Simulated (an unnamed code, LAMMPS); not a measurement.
# Amorphous Ge (61 atoms): cost and accuracy of settings

Aim: see how far forces, energy, pressure and gap of amorphous Ge (61 atoms) move when the settings change, and what each change costs. A setting counts as converged where the r.m.s. difference of forces stays under 1 % of the r.m.s. force.

Calculated with the unnamed code; Kohn-Sham DFT, PBE, PAW (set soft_2), plane waves.

## Step 1: The structure

The cell holds 61 atoms: 61 Ge. Cell: a = 11.099 Å, b = 11.099 Å, c = 11.099 Å, α = 90.0°, β = 90.0°, γ = 90.0°. 61 atoms (61 Ge) placed at random at 5.38 g/cm³, melted at 3500 K for 10 ps at fixed volume with the Tersoff potential (Tersoff, Phys. Rev. B 39, 5566 (1989)). Quenched from 3500 K to 100 K at 5 K/ps and fixed volume, held 5 ps, then minimised at fixed cell.

Limits known from the start: The quench rate of 5 K/ps is many orders above laboratory rates, so the cell is likely richer in defects and strain than a real sample. The network of bonds at the start is that of the classical potential that made the cell, and needn't be the one that DFT or experiment would give. The Brillouin zone is sampled at Γ only, in a cell whose shortest periodic width is 11 Å.

## Step 2: The classical run that made the cell

A classical potential supplies the starting structure, since it reaches far longer times than DFT.

This step: classical MD, Tersoff potential (Tersoff, Phys. Rev. B 39, 5566 (1989)) (LAMMPS 22 Jul 2025 - Update 4).

Input file in.lmp:

```
# melt-quench of Ge61
units metal
atom_style atomic
boundary p p p
region box block 0 11.0988 0 11.0988 0 11.0988
create_box 1 box
mass 1 72.6300   # Ge
create_atoms 1 random 61 281316 NULL overlap 2.03 maxtry 2000
pair_style tersoff
pair_coeff * * SiCGe.tersoff Ge
neigh_modify delay 0 every 1 check yes
thermo_style custom step time temp pe press density
thermo_modify norm yes
timestep 0.001
thermo 100
min_style cg
minimize 1e-4 1e-4 200 2000
reset_timestep 0
velocity all create 3500 281317 mom yes dist gaussian
fix lim all nve/limit 0.05
fix lan all langevin 3500 3500 0.1 281318 zero yes
thermo 500
run 1000 post no
unfix lim
unfix lan
thermo 1666
fix md all nvt temp 3500 3500 0.1
run 10000 post no
unfix md
thermo 68000
fix md all nvt temp 3500 100 0.1
run 680000 post no
unfix md
thermo 2500
fix md all nvt temp 100 100 0.1
run 5000 post no
unfix md
thermo 100
min_style cg
minimize 0 1e-3 2000 20000
write_dump all custom glass.dump id type xs ys zs modify sort id
```

The run is started by

```console
$ lmp -in in.lmp -log none -nocite
```

Numbers of over 12 decimals in the logs are rounded to 6 here.

What it wrote:

```text
LAMMPS (22 Jul 2025 - Update 4)
Created orthogonal box = (0 0 0) to (11.0988 11.0988 11.0988)
Created 61 atoms
   Step          Time           Temp          PotEng         Press         Density
         0   0              0             -1.6675849      132078.94      5.381048
        47   0.047          0             -3.0273811      19432.973      5.381048
Minimization stats:
  Stopping criterion = energy tolerance
  Energy initial, next-to-last, final =
     -1.66758492132508   -3.0271303003031  -3.02738107033316
  Force two-norm initial, final = 64.786944 1.1433136
  Iterations, force evaluations = 47 89
   Step          Time           Temp          PotEng         Press         Density
         0   0              3500          -3.0273811      40639.764      5.381048
       500   0.5            3941.6621     -2.804116      -31943.55       5.381048
      1000   1              3629.3486     -2.8529153     -25236.986      5.381048
   Step          Time           Temp          PotEng         Press         Density
      1000   1              3629.3486     -2.8529153     -25236.986      5.381048
      1666   1.666          3221.4326     -2.7522278      26882.409      5.381048
      3332   3.332          3538.825      -2.9295752      8902.1421      5.381048
      4998   4.998          3301.8897     -2.9471846      8846.7412      5.381048
      6664   6.664          2963.3827     -2.8654331     -45865.319      5.381048
      8330   8.33           2967.1023     -2.7811432      25127.089      5.381048
      9996   9.996          3483.012      -2.804838      -6961.4507      5.381048
[... 1 line left out ...]
   Step          Time           Temp          PotEng         Press         Density
[... 12 lines left out ...]
   Step          Time           Temp          PotEng         Press         Density
[... 2 lines left out ...]
    695000   695            96.962111     -3.5613024      13194.519      5.381048
    696000   696            97.01502      -3.5564578      13253.886      5.381048
   Step          Time           Temp          PotEng         Press         Density
    696000   696            97.01502      -3.5564578      13253.886      5.381048
    696055   696.055        97.01502      -3.5725857      11508.043      5.381048
Minimization stats:
  Stopping criterion = force tolerance
  Energy initial, next-to-last, final =
      -3.5564577744108  -3.57258573005727  -3.57258573054706
  Force two-norm initial, final = 5.1143999 0.00093692252
  Iterations, force evaluations = 55 193
```

## Step 3: Plane-wave single point

The first run fixes the reference, at a cutoff of 420 eV.

Input file input.yaml:

```yaml
crystal:
  lattice:
    - [11.0988, 0.0, 0.0]
    - [0.0, 11.0988, 0.0]
    - [0.0, 0.0, 11.0988]
  atoms:
    - { symbol: Ge, position: [0.86395, 0.69006, 0.51904] }
    - { symbol: Ge, position: [0.18642, 0.78725, 0.1209] }
    - { symbol: Ge, position: [0.4683, 0.89072, 0.34933] }
    - { symbol: Ge, position: [0.54561, 0.61026, 0.08755] }
    - { symbol: Ge, position: [0.9667, 0.04655, 0.54788] }
    - { symbol: Ge, position: [0.60681, 0.55506, 0.72397] }
    - { symbol: Ge, position: [0.07166, 0.96524, 0.20623] }
    - { symbol: Ge, position: [0.10964, 0.45069, 0.12803] }
    - { symbol: Ge, position: [0.9779, 0.82418, 0.81869] }
    - { symbol: Ge, position: [0.50158, 0.09602, 0.24707] }
    - { symbol: Ge, position: [0.52257, 0.28329, 0.36713] }
    - { symbol: Ge, position: [0.99903, 0.83388, 0.60465] }
    - { symbol: Ge, position: [0.15622, 0.25124, 0.5438] }
    - { symbol: Ge, position: [0.45414, 0.41174, 0.03293] }
    - { symbol: Ge, position: [0.77398, 0.9576, 0.03566] }
    - { symbol: Ge, position: [0.34836, 0.3613, 0.5699] }
    - { symbol: Ge, position: [0.91801, 0.49468, 0.61248] }
    - { symbol: Ge, position: [0.87773, 0.28397, 0.3291] }
    - { symbol: Ge, position: [0.5991, 0.08327, 0.04868] }
    - { symbol: Ge, position: [0.80697, 0.39626, 0.9653] }
    - { symbol: Ge, position: [0.4294, 0.95693, 0.98834] }
    - { symbol: Ge, position: [0.38241, 0.48238, 0.38166] }
    - { symbol: Ge, position: [0.25616, 0.09524, 0.0092] }
    - { symbol: Ge, position: [0.61613, 0.00965, 0.4892] }
    - { symbol: Ge, position: [0.71896, 0.41315, 0.60252] }
    - { symbol: Ge, position: [0.41196, 0.79607, 0.14018] }
    - { symbol: Ge, position: [0.52539, 0.67379, 0.40199] }
    - { symbol: Ge, position: [0.86975, 0.70328, 0.29705] }
    - { symbol: Ge, position: [0.76394, 0.79973, 0.87375] }
    - { symbol: Ge, position: [0.66497, 0.23786, 0.72324] }
    - { symbol: Ge, position: [0.44035, 0.89258, 0.78052] }
    - { symbol: Ge, position: [0.65567, 0.70679, 0.57834] }
    - { symbol: Ge, position: [0.31093, 0.39758, 0.86876] }
    - { symbol: Ge, position: [0.19546, 0.75647, 0.55483] }
    - { symbol: Ge, position: [0.30096, 0.72106, 0.74444] }
    - { symbol: Ge, position: [0.81215, 0.06786, 0.38892] }
    - { symbol: Ge, position: [0.30711, 0.37748, 0.19572] }
    - { symbol: Ge, position: [0.67986, 0.58981, 0.26732] }
    - { symbol: Ge, position: [0.12642, 0.49913, 0.91855] }
    - { symbol: Ge, position: [0.394, 0.52195, 0.7168] }
    - { symbol: Ge, position: [0.2934, 0.16202, 0.21927] }
    - { symbol: Ge, position: [0.03954, 0.11607, 0.05227] }
    - { symbol: Ge, position: [0.70198, 0.3994, 0.37883] }
    - { symbol: Ge, position: [0.93128, 0.03484, 0.88152] }
    - { symbol: Ge, position: [0.03265, 0.4018, 0.45536] }
    - { symbol: Ge, position: [0.79411, 0.06215, 0.70541] }
    - { symbol: Ge, position: [0.9472, 0.30573, 0.12304] }
    - { symbol: Ge, position: [0.35833, 0.05746, 0.66294] }
    - { symbol: Ge, position: [0.86174, 0.91508, 0.23431] }
    - { symbol: Ge, position: [0.07515, 0.63522, 0.23679] }
    - { symbol: Ge, position: [0.25024, 0.18947, 0.81028] }
    - { symbol: Ge, position: [0.64502, 0.89042, 0.69372] }
    - { symbol: Ge, position: [0.61747, 0.276, 0.94366] }
    - { symbol: Ge, position: [0.14699, 0.71826, 0.90799] }
    - { symbol: Ge, position: [0.69491, 0.59583, 0.92458] }
    - { symbol: Ge, position: [0.50707, 0.19342, 0.57593] }
    - { symbol: Ge, position: [0.29522, 0.93749, 0.48259] }
    - { symbol: Ge, position: [0.03969, 0.19299, 0.73673] }
    - { symbol: Ge, position: [0.96613, 0.39758, 0.80578] }
    - { symbol: Ge, position: [0.15545, 0.07651, 0.38932] }
    - { symbol: Ge, position: [0.17943, 0.57625, 0.41876] }
kpoints:
  mp_grid: { grid: [1, 1, 1] }
hamiltonian:
  xc: pbe
scf:
  occupations: { method: gaussian, width: 0.025 }
output:
  forces: true
  stress: true
  populations: true
  dos:
    method: { smearing: { sigma: 0.15 } }
    de: 0.1
    projected: { site_lists: { Ge: [Ge] } }
  eigenvalues: true
  write_density: true
  write_potential: true
  volumetric_format: npy
  elf: true
```

The run is started by

```console
$ dft run input.yaml --threads 4 --pin off --max-ram 8192MiB --backend cpu --events-out ev --progress --plain --runs-dir out
```

What it wrote:

```text
Engine: dft, aarch64-unknown-linux-gnu
Pseudopotentials: kind: paw
Pseudopotential: Ge, paw, valence charge 14, recommended cutoff 420 eV (normal), Ge.paw
[... 5 lines on functional and potentials left out ...]
Crystal: 61 atoms, lattice volume = 1367.187 Å³
Basis set: ecut = 420 eV, 26745 PW (Γ), exchange–correlation on 150×150×150 points (8 copies of the dense FFT grid, shifted against one another)
Bands: 513, of which v1, the nominal top of the filled ones, is band 427 counted from 1 (426 counted from 0)
Symmetry: 1 space group operations
Space group: P1 (ITA 1), of the structure as read, at distance tolerance 1.1e-4 Å
k-points: 1
[... 3 lines on functional and potentials left out ...]
Initial density: superposition of atomic densities (neutral atoms: chi_scale 0, normalization atom), corrected by the library's trained network
Initial wavefunctions: pseudopotential atomic-orbital guess
Functional: x = pbe(κ = 0.804, μ = 0.219515), c = pbe(β = 0.066725)
SCF iter   1: F=—  HF=-261978.016734 eV  |F-HF|=—  |Δ(HF+E_count)|=         —  Δρ=4.23e-3  dr2=6.54e-1  ethr=1.77e-3  ⟨swp⟩=6.0  Hψ=1675  notcnv=0  defer=58
preconditioner: auto → Resta (q_TF=auto, 2.522 Å⁻¹)  ε∞=2.7  [insulator: Δε(μ)=0.190 eV  Ē_g=22.293 eV  σ=0.025 eV  W_gap=1.00  n_scr=364 (ndim 8)  ℏωp=29.3 eV  f_vac=0.076  D(μ)=0.00/eV (n_scr^D=0)  ε∞_Penn≈2.7]
SCF iter   2: F=—  HF=-261977.876440 eV  |F-HF|=—  |Δ(HF+E_count)|=   1.40e-1  Δρ=2.21e-3  dr2=1.70e-1  ethr=7.65e-5  ⟨swp⟩=2.0  Hψ=614  notcnv=0  defer=79
SCF iter   3: F=—  HF=-261977.862140 eV  |F-HF|=—  |Δ(HF+E_count)|=   1.43e-2  Δρ=1.30e-3  dr2=1.00e-1  ethr=1.99e-5  ⟨swp⟩=2.0  Hψ=532  notcnv=0  defer=79
SCF iter   4: F=—  HF=-261977.853304 eV  |F-HF|=—  |Δ(HF+E_count)|=   8.84e-3  Δρ=5.29e-4  dr2=1.06e-2  ethr=1.18e-5  ⟨swp⟩=2.0  Hψ=514  notcnv=0  defer=79
SCF iter   5: F=—  HF=-261977.853310 eV  |F-HF|=—  |Δ(HF+E_count)|=   6.71e-6  Δρ=2.36e-4  dr2=2.39e-3  ethr=1.24e-6  ⟨swp⟩=2.0  Hψ=526  notcnv=0  defer=79
SCF iter   6: F=—  HF=-261977.853604 eV  |F-HF|=—  |Δ(HF+E_count)|=   2.94e-4  Δρ=1.25e-4  dr2=1.29e-3  ethr=2.80e-7  ⟨swp⟩=2.0  Hψ=514  notcnv=0  defer=79
SCF iter   7: F=—  HF=-261977.853639 eV  |F-HF|=—  |Δ(HF+E_count)|=   3.51e-5  Δρ=5.76e-5  dr2=6.86e-5  ethr=1.51e-7  ⟨swp⟩=2.0  Hψ=498  notcnv=0  defer=79
SCF iter   8: F=—  HF=-261977.852955 eV  |F-HF|=—  |Δ(HF+E_count)|=   6.84e-4  Δρ=2.42e-5  dr2=3.42e-5  ethr=8.03e-9  ⟨swp⟩=2.0  Hψ=636  notcnv=0  defer=79
SCF iter   9: F=—  HF=-261977.852966 eV  |F-HF|=—  |Δ(HF+E_count)|=   1.08e-5  Δρ=1.21e-5  dr2=9.74e-6  ethr=4.00e-9  ⟨swp⟩=2.0  Hψ=515  notcnv=0  defer=79
SCF iter  10: F=—  HF=-261977.852968 eV  |F-HF|=—  |Δ(HF+E_count)|=   2.88e-6  Δρ=5.72e-6  dr2=1.38e-6  ethr=1.14e-9  ⟨swp⟩=2.0  Hψ=511  notcnv=0  defer=79
SCF iter  11: F=—  HF=-261977.852969 eV  |F-HF|=—  |Δ(HF+E_count)|=   7.35e-7  Δρ=2.79e-6  dr2=2.65e-7  ethr=1.62e-10  ⟨swp⟩=3.0  Hψ=857  notcnv=0  defer=79
SCF iter  12: F=—  HF=-261977.852969 eV  |F-HF|=—  |Δ(HF+E_count)|=   2.59e-7  Δρ=1.64e-6  dr2=1.40e-7  ethr=1.17e-11  ⟨swp⟩=13.0  Hψ=3531  notcnv=0
SCF iter  13: F=-261977.852969 eV  HF=-261977.852969 eV  |F-HF|=6.11e-9  |Δ(HF+E_count)|=   6.79e-8  Δρ=8.34e-7  dr2=3.28e-8  ethr=1.17e-11  ⟨swp⟩=7.0  Hψ=2447  notcnv=0
SCF 1 converged in 13 iterations: F = -261977.852969 eV  dr2 = 3.28e-8
  greatest PAW one-centre occupation: 0.998 electrons in one spin orbital (limit 2), on the Ge atom at site 23 (counted from 0), in its partial waves of l = 2
SCF converged after 13 iterations
Free energy (F): -261977.852969 eV
Harris-Foulkes:  -261977.852969 eV  (|F-HF|=6.11e-9)
Internal energy: -261977.852947 eV  (E = F + TS)
E sigma→0 (E₀):  -261977.852958 eV
Entropy (-TS):   -0.000023 eV (-0.000 meV/atom)
Fermi energy:    8.402707 eV
--- Per-component energies (eV) ---
  E_band       = -8997.494074
  E_kinetic    = 6811.128919
  E_local      = -152492.237357  (includes V_loc(G=0)·N_el)
  E_nonlocal   = 25500.860365
  E_hartree    = 67075.921849
  E_xc         = -4617.781306
  E_vxc        = -3950.427366  (∫ρ·V_xc dr)
  E_paw        = -123173.934207  (= ΣΔE_a)
  E_vpaw       = -19018.680847  (= ΣTr[D̂ρ^β])
  E_aug_tail   = 0.019803  (compensation charges beyond the density's cutoff)
  E_ewald      = -81081.831012
  E_smearing   = -0.000023  (= −TS)
  E_closure    = -0.000000  (closes the sum)
  Σ components = -261977.852969   (vs F -261977.852969, Δ=0.00e0)
--- Forces (eV/Å), atoms counted from 1 ---
  atom   1  Ge    -0.02600085    -0.24459096     0.05895631
  atom   2  Ge     0.40229075     0.21448760    -0.17189103
  atom   3  Ge    -0.18991720    -0.48446574    -0.32470322
  atom   4  Ge    -0.22783165    -0.08362494    -0.25093622
  atom   5  Ge    -0.27258163     0.25715562     0.52618990
  atom   6  Ge     0.11549064    -0.25264883     0.26042063
  atom   7  Ge    -0.00895407    -0.08703804     0.12317443
  atom   8  Ge    -0.00289270     0.05206620     0.22514075
  atom   9  Ge    -0.29722489     0.32932670     0.42404609
  atom  10  Ge     0.32166840    -0.17438760    -0.01035715
  atom  11  Ge     0.02455045    -0.55028265     0.18438098
  atom  12  Ge     0.10097340     0.20690067    -0.02664532
  atom  13  Ge    -0.19914864    -0.43212959    -0.41392587
  atom  14  Ge     0.14860474    -0.25136533     0.23226490
[...]
atom  60  Ge     0.60104237     0.33365924    -0.55316856
  atom  61  Ge    -0.10193152    -0.26883814     0.21051100
  max |Σ_I F_I| component: 1.73e-5 eV/Å
--- Stress (GPa, compression-positive) ---
        5.849007       0.121973       0.461924
        0.121973       4.022037      -1.459232
        0.461924      -1.459232       5.621331
  P = ⅓ Tr σ = 5.1641 GPa (51.641 kbar)
--- Band table (eV) ---
  k-point 0: bands = ["-16.4863", "-16.4732", "-16.4524", "-16.4151", [... 497 levels ...], "13.6627", "13.7098", "13.7795", "13.7922", "13.8445", "13.8997", "13.9757", "13.9935", "14.0505", "14.0679", "14.1543", "14.2023"]
--- Löwdin populations: 61 sites ---
  site symbol       q [e]
     0     Ge     13.9816
     1     Ge     13.9926
     2     Ge     14.0003
[...]
60     Ge     13.9363
  spilling = 0.001660 (of n_electrons = 854.000000)
```

Elapsed: 37 s, on 4 threads of Arm Neoverse V1, shared host; peak memory 2.1 GiB; 2.3 min of CPU time.

The run gave:

* free energy: -261977.8530 eV
* free energy per atom: -4294.7189 eV/atom
* SCF cycles: 13
* pressure: 5.164 GPa
* r.m.s. force component: 0.2658 eV/Å
* longest force: 0.9333 eV/Å
* Fermi energy: 8.403 eV
* gap (highest filled to lowest empty level): 0.1334 eV
* spilling of the projection: 0.00166

The r.m.s. force component of 0.27 eV/Å and the pressure of 5.2 GPa set the scale for the differences below.

## Step 4: Functional r2SCAN (500 eV)

The meta-GGA r2SCAN uses the kinetic energy density as well as the density and its gradient. Besides, the cutoff goes from 420 to 500 eV.

This step: Kohn-Sham DFT, r2SCAN, PAW (set soft_2), plane waves (unnamed code).

input.yaml, the sections that differ from step 3:

```yaml
hamiltonian:
  xc: r2scan
output:
  forces: true
  stress: true
  populations: true
  dos:
    method: { smearing: { sigma: 0.08 } }
    de: 0.1
    projected: { site_lists: { Ge: [Ge] } }
  eigenvalues: true
# crystal, kpoints, scf: as in step 3
```

What it wrote:

```text
[...]
Crystal: 61 atoms, lattice volume = 1367.187 Å³
Basis set: ecut = 500 eV, 34697 PW (Γ), exchange–correlation on 324×324×324 points (64 copies of the dense FFT grid, shifted against one another)
Bands: 513, of which v1, the nominal top of the filled ones, is band 427 counted from 1 (426 counted from 0)
Symmetry: 1 space group operations
[...]
k-points: 1
[...]
SCF iter   1: F=—  HF=-262459.150660 eV  |F-HF|=—  |Δ(HF+E_count)|=         —  Δρ=8.31e-3  dr2=9.79e-1  dr2_τ=1.29e-1  ethr=1.77e-3  ⟨swp⟩=6.0  Hψ=1817  notcnv=0
[...]
SCF iter  11: F=—  HF=-262459.450147 eV  |F-HF|=—  |Δ(HF+E_count)|=   3.14e-7  Δρ=2.00e-6  dr2=2.37e-7  dr2_τ=9.27e-10  ethr=1.17e-11  ⟨swp⟩=10.0  Hψ=2261  notcnv=0
SCF iter  12: F=-262459.450147 eV  HF=-262459.450147 eV  |F-HF|=9.08e-9  |Δ(HF+E_count)|=   1.40e-8  Δρ=8.35e-7  dr2=2.60e-8  dr2_τ=1.48e-10  ethr=1.17e-11  ⟨swp⟩=2.0  Hψ=1451  notcnv=0
SCF 1 converged in 12 iterations: F = -262459.450147 eV  dr2 = 2.60e-8
[...]
SCF converged after 12 iterations
Free energy (F): -262459.450147 eV
[...]
Internal energy: -262459.450147 eV  (E = F + TS)
E sigma→0 (E₀):  -262459.450147 eV
Fermi energy:    8.303407 eV
[...]
Σ components = -262459.450147   (vs F -262459.450147, Δ=0.00e0)
--- Forces (eV/Å), atoms counted from 1 ---
  atom   1  Ge    -0.03617520    -0.18597927     0.13314022
  atom   2  Ge     0.30755752     0.10923472    -0.07925873
  atom   3  Ge    -0.27702615    -0.50908964    -0.32503382
  atom   4  Ge    -0.12900985    -0.21207633    -0.30470711
[...]
atom  61  Ge    -0.16016537    -0.21893298     0.10055429
  max |Σ_I F_I| component: 3.88e-5 eV/Å
--- Stress (GPa, compression-positive) ---
        3.229966       0.255688       0.657093
        0.255688       1.227293      -1.667247
        0.657093      -1.667247       2.790556
  P = ⅓ Tr σ = 2.4159 GPa (24.159 kbar)
--- Band table (eV) ---
[...]
--- Löwdin populations: 61 sites ---
  site symbol       q [e]
     0     Ge     13.9780
     1     Ge     13.9813
     2     Ge     13.9953
[...]
60     Ge     13.9303
  spilling = 0.001774 (of n_electrons = 854.000000)
```

The job ended after 75 s (4 threads; peak memory 4 GiB).

Forces differ from the reference by 96 meV/Å r.m.s., 36 % of their size; the pressure by -2.7 GPa and the gap by +0.060 eV. It took 75 s and 12 cycles; the reference's time can't be set against it, since the two runs asked for unlike analyses.

[end of part 1 of 3]

[Logs are printed without paths, hosts, clocks, repeated set-up lines and the standing remarks that a program may print on its own settings, such as how far it seeks lower states.]

[Hosts, paths, dates, database ids (printed as entryN), source tags and the programs' standing remarks are cut or masked in the printed files.]
